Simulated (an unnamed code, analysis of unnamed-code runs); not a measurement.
# Migration in Ge3N4 (P6_3/m): Li_i hop between interstitial places, charge 0, part 2 of 7

How high is the barrier when Li changes place in Ge3N4 (P6_3/m)? The case: Li_i hop between interstitial places, charge 0, in a cell of 56 host atoms with 1 Li put in.

unnamed code; plane-wave PAW DFT, PBEsol; nudged elastic band between two relaxed defect structures; PAW set soft_1.

So far: Set-up; Relaxation of the start point, charge 0.

### Step 3. Relaxation of the end point, charge 0

Level of this step: plane-wave PAW DFT, PBEsol; relaxation of all atoms of a defect supercell; PAW set soft_1 (unnamed code).

The end point is relaxed in the same cell and settings, so that the two energies compare. Atoms more than 3.2 Å from the middle of the hop start where the first relaxation left them, the nearer ones on or close to their ideal places, with small random displacements.

The input, q0_M1.end/input.yaml:

```yaml
crystal:
  lattice:
    - [8.05725114, -3.0e-08, 0.0]
    - [-4.02862554, 6.97778418, 0.0]
    - [0.0, 0.0, 12.33860571]
  atoms:
    - { symbol: Ge, position: [0.83062194, 0.23983259, 0.18623573] }
    - { symbol: Ge, position: [0.59211004, 0.83118668, 0.06230853] }
    - { symbol: Ge, position: [0.23720862, 0.40486183, 0.06213759] }
    - { symbol: Ge, position: [0.76171428, 0.59457602, 0.18649093] }
    - { symbol: Ge, position: [0.40759738, 0.16796048, 0.18658253] }
    - { symbol: Ge, position: [0.16818303, 0.76022244, 0.06250532] }
    - { symbol: "N", position: [0.66649862, 0.33503282, 0.18746003] }
    - { symbol: "N", position: [0.33251192, 0.66461914, 0.06396756] }
    - { symbol: "N", position: [0.66855162, 0.97541835, 0.18723303] }
    - { symbol: "N", position: [0.69603884, 0.67241527, 0.06203025] }
    - { symbol: "N", position: [0.97502047, 0.30694804, 0.06194611] }
    - { symbol: "N", position: [0.02434194, 0.69570231, 0.18736489] }
    - { symbol: "N", position: [0.33331273, 0.02404145, 0.06206111] }
    - { symbol: "N", position: [0.2997918, 0.3234299, 0.18672595] }
    - { symbol: Ge, position: [0.83056246, 0.23716216, 0.4375] }
    - { symbol: Ge, position: [0.59132221, 0.83123856, 0.31162386] }
    - { symbol: Ge, position: [0.23716216, 0.4065997, 0.3125] }
    - { symbol: Ge, position: [0.76283784, 0.5934003, 0.4375] }
    - { symbol: Ge, position: [0.4065997, 0.16943754, 0.4375] }
    - { symbol: Ge, position: [0.16758553, 0.75917878, 0.3118155] }
    - { symbol: "N", position: [0.6658764, 0.33624175, 0.44060441] }
    - { symbol: "N", position: [0.33213674, 0.66367157, 0.31553176] }
    - { symbol: "N", position: [0.66961934, 0.97420195, 0.4375] }
    - { symbol: "N", position: [0.69180773, 0.66920506, 0.31135875] }
    - { symbol: "N", position: [0.97420195, 0.30458261, 0.3125] }
    - { symbol: "N", position: [0.02579805, 0.69541739, 0.4375] }
    - { symbol: "N", position: [0.33843273, 0.02289308, 0.31168688] }
    - { symbol: "N", position: [0.30458261, 0.33038066, 0.4375] }
    - { symbol: Ge, position: [0.83182828, 0.24060266, 0.68805444] }
    - { symbol: Ge, position: [0.5934003, 0.83056246, 0.5625] }
    - { symbol: Ge, position: [0.23716216, 0.4065997, 0.5625] }
    - { symbol: Ge, position: [0.76394676, 0.59677162, 0.6889693] }
    - { symbol: Ge, position: [0.40832979, 0.16866414, 0.68822229] }
    - { symbol: Ge, position: [0.16706656, 0.75670593, 0.56361835] }
    - { symbol: "N", position: [0.66751231, 0.33640053, 0.68433533] }
    - { symbol: "N", position: [0.33313335, 0.66342274, 0.55925777] }
    - { symbol: "N", position: [0.66087136, 0.97693734, 0.68823818] }
    - { symbol: "N", position: [0.69541739, 0.66961934, 0.5625] }
    - { symbol: "N", position: [0.97420195, 0.30458261, 0.5625] }
    - { symbol: "N", position: [0.0248951, 0.6866407, 0.68876014] }
    - { symbol: "N", position: [0.33038066, 0.02579805, 0.5625] }
    - { symbol: "N", position: [0.30786341, 0.33074768, 0.68840579] }
    - { symbol: Ge, position: [0.8314165, 0.23957224, 0.93732669] }
    - { symbol: Ge, position: [0.59199268, 0.83188963, 0.81330983] }
    - { symbol: Ge, position: [0.23789037, 0.40527172, 0.81334039] }
    - { symbol: Ge, position: [0.76239637, 0.59495861, 0.93770189] }
    - { symbol: Ge, position: [0.40747651, 0.16861904, 0.93755845] }
    - { symbol: Ge, position: [0.16898218, 0.75999339, 0.8135995] }
    - { symbol: "N", position: [0.66707898, 0.33518605, 0.93583078] }
    - { symbol: "N", position: [0.33309853, 0.66479256, 0.81241279] }
    - { symbol: "N", position: [0.66612811, 0.97579445, 0.93782004] }
    - { symbol: "N", position: [0.69979386, 0.67644188, 0.81316102] }
    - { symbol: "N", position: [0.97522377, 0.30395726, 0.81245101] }
    - { symbol: "N", position: [0.02457634, 0.69285314, 0.9378781] }
    - { symbol: "N", position: [0.33093134, 0.02446615, 0.81259963] }
    - { symbol: "N", position: [0.30359731, 0.32744096, 0.93779063] }
    - { symbol: Li, position: [0.994, 1.0665, 0.4127] }
basis:
  ecutwfc: 420
  xc_grid: 2
hamiltonian:
  xc: pbesol
  pseudopotentials: { kind: paw, paw: { folder: soft_1 }, xc_functional: pbe }
kpoints:
  mp_grid: { grid: [1, 1, 1], shift: [0.25, 0.25, 0.25] }
magnetization:
  spin_polarized: true
  initial_magnetization: 1
  spin_locking: { lock_magnetization: hard }
scf:
  occupations: { method: fixed }
  max_iter: 120
output:
  forces: true
relax:
  f_tol: 0.02
  max_steps: 70
  random_displacement: { amplitude: 0.01, seed: 5744 }
```

On the command line:

```bash
$ dft run input.yaml --threads 4 --pin off --max-ram 8478MiB --backend cpu --events-out ev --progress --plain --runs-dir out
```

Numbers of over 12 decimals in the logs are rounded to 6 here.

Log:

```text
[...]
Crystal: 57 atoms, lattice volume = 693.698 Å³
Basis set: ecut = 420 eV, 13655 PW (Γ), exchange–correlation on 108×108×180 points (8 copies of the dense FFT grid, shifted against one another)
Bands: 307, of which v1, the nominal top of the filled ones, is band 250 counted from 1 (249 counted from 0)
Symmetry: 1 space group operations
k-points: 1
[...]
Starting moments: Σ|m| = 1 μB on 57 of 57 sites
[...]
SCF iter   1: F=—  HF=-114430.279596 eV  |F-HF|=—  |Δ(HF+E_count)|=         —  Δρ=5.80e-2 (↑5.68e-2 ↓5.80e-2)  dr2=8.59e1  dr2_m=3.12e-2  M=1.000 μB ∫|m|=1.052 μB  β_m=0.30  ethr=3.10e-3  ⟨swp⟩=5.0  Hψ=1874  notcnv=0  defer=104
[...]
F+E_penalty+E_count = -114406.36445433 eV   max|allowed force component| = 1.552e-2 eV/Å
  atoms:
    - { symbol: Ge, position: [0.831605, 0.241538, 0.186794] }
    - { symbol: Ge, position: [0.592137, 0.832760, 0.061991] }
    [... 12 atoms left out ...]
    - { symbol: Ge, position: [0.832306, 0.244523, 0.438703] }
    [... 3 atoms left out ...]
    - { symbol: Ge, position: [0.408759, 0.167661, 0.439109] }
    [... 3 atoms left out ...]
    - { symbol: N, position: [0.686851, 0.976692, 0.437813] }
    [... 1 atom left out ...]
    - { symbol: N, position: [0.974753, 0.294971, 0.312656] }
    - { symbol: N, position: [0.024472, 0.716170, 0.438151] }
    [... 1 atom left out ...]
    - { symbol: N, position: [0.272457, 0.297507, 0.438021] }
    [... 2 atoms left out ...]
    - { symbol: Ge, position: [0.236282, 0.404320, 0.563658] }
    [... 6 atoms left out ...]
    - { symbol: N, position: [0.691808, 0.670273, 0.564731] }
    - { symbol: N, position: [0.975064, 0.314673, 0.563692] }
    [... 17 atoms left out ...]
    - { symbol: Li, position: [0.995261, 0.997536, 0.387143] }
[key lines of the parts left out:]
SCF converged after 2 iterations
Magnetization: 1.0000 μB (250.0000 up, 249.0000 down)
Free energy (F): -114406.364454 eV
Fermi energy:    12.163598 (↑ 12.163598, ↓ 8.707771) eV
```

Run time: 3.1 min. Hardware: 4 threads of Intel Xeon Platinum 8259CL at 2.50GHz (Skylake/Cascade Lake), shared host; peak memory 2.2 GiB.

Step by step:

| step | energy less that of the first step (eV) | largest force component (eV/Å) |
| --- | --- | --- |
| 1 | 0.0000 | 2.0465 |
| 2 | -0.5731 | 0.8144 |
| 3 | -0.7140 | 0.2238 |
| 4 | -0.7343 | 0.1891 |
| 5 | -0.7528 | 0.1029 |
| 6 | -0.7587 | 0.0601 |
| 7 | -0.7605 | 0.0461 |
| 8 | -0.7605 | 0.0443 |
| 9 | -0.7617 | 0.0155 |
| 10 | -0.7617 | 0.0155 |

The atoms that moved most (Å, from the sites as typed, ahead of the random displacement):

| atom | dx | dy | dz | length |
| --- | --- | --- | --- | --- |
| Li57 | 0.288 | -0.481 | -0.315 | 0.643 |
| N28 | -0.127 | -0.229 | 0.007 | 0.262 |
| N24 | 0.107 | 0.187 | 0.016 | 0.216 |
| N26 | -0.094 | 0.145 | 0.009 | 0.173 |
| N27 | -0.135 | 0.014 | 0.016 | 0.137 |
| N23 | 0.129 | 0.017 | 0.004 | 0.130 |
| N40 | -0.048 | 0.074 | -0.004 | 0.088 |
| N41 | 0.077 | -0.012 | 0.018 | 0.080 |

Neighbours of Li57 at the end:

```csv
atom,distance (Å)
N28,2.414
N26,2.475
N23,2.485
N24,2.511
N25,2.648
N27,2.696
Ge18,2.897
Ge15,2.950
Ge19,2.970
Ge16,2.991
```

Numbers from this step:

```yaml
free_energy: -114406.3645 eV
total_moment: 1 μB
integral_of_the_absolute_spin_density: 1.035 μB
spin_contamination: 2.07e-4
r_m_s_move_of_the_farther_half_of_the_atoms: 0.02577 Å
largest_move_from_the_ideal_geometry_of_this_structure_a_common_shift_of_the_far_atoms_taken_out: 0.6532 Å
```

The relaxation gained 0.762 eV and ended with a largest force component of 0.016 eV/Å. The end lies 0.009 eV above the start.

(Part 2 of 7 ends here.)

[Logs are printed without paths, hosts, clocks, repeated set-up lines and the standing remarks that a program may print on its own settings, such as how far it seeks lower states.]

[Hosts, paths, dates, database ids (printed as entryN), source tags and the programs' standing remarks are cut or masked in the printed files.]
